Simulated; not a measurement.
# Calculated records

Some values are withheld and marked by numbers in brackets.

## Electron–phonon scattering in Sc (P6_3/mmc)

Symmetry: P6_3/mmc, No. 194, hexagonal system. Conventional cell: a = 3.319 Å, b = 3.319 Å, c = 5.161 Å, α = 90.00°, β = 90.00°, γ = 120.00°. Nearest to Sc lie 12 Sc at 3.21 to 3.32 Å.

| Item | Value |
| --- | --- |
| method | DFT PBE, scalar-relativistic, plane waves, PAW |
| program | unnamed code |
| settings of one run | cutoff 420 eV, 9×9×6 k-mesh, Methfessel-Paxton occupations, smearing width 0.2 eV, 18×18×8 scattering mesh, 3×3×2 q-mesh |
| cost | 8 runs, 9.2 min in all on 4 threads of Arm Neoverse V2, shared host (the runs of this entry) |
| notes | The resistivity is not converged: the component that moves most changes by 35 % between the two finest meshes at 300 K. At 800 K the mean free path from ρℓ/ρ falls to about 0.65 nm in the direction where it is shortest, a few atomic spacings, where real metals begin to saturate below the Boltzmann values. In the run quoted no mode is imaginary at the wavevectors of the 3×3×2 mesh; wavevectors off that mesh are interpolated. Only scattering by harmonic phonons counts; impurities, grain boundaries and thermal expansion are left out. |
| run | PBE, q 3×3×2, k 9×9×6, scattering 18×18×8 |
| coupling constant λ | [1] |
| log mean phonon energy ħω_log | 17.2 meV |
| states at the Fermi level | 2.03 states/eV/spin/cell |
| resistivity at 300 K | 67.3, 67.3, 26.8 μΩ cm (xx, yy, zz) |
| Drude plasma energy | 3.08, 3.08, 4.88 eV (xx, yy, zz) |
| resistivity times mean free path | 14.1, 14.1, 5.22 × 10⁻¹⁶ Ω m² (xx, yy, zz) |
| change between its two finest scattering meshes | λ 7 %, resistivity at 300 K 35 % |
| time of that run | 2.5 min |

**Question.** What are the withheld values?

[1] coupling constant λ (Sc (P6_3/mmc)): 0.490. On the last rung that gave a resistivity at the base settings (q 3×3×2, k 9×9×6, scattering 18×18×8), Sc (P6_3/mmc) has λ = 0.49 and a phonon-limited resistivity of 53.8 μΩ cm at 300 K.

[Hosts, paths, dates, database ids (printed as entryN), source tags and the programs' standing remarks are cut or masked in the printed files.]
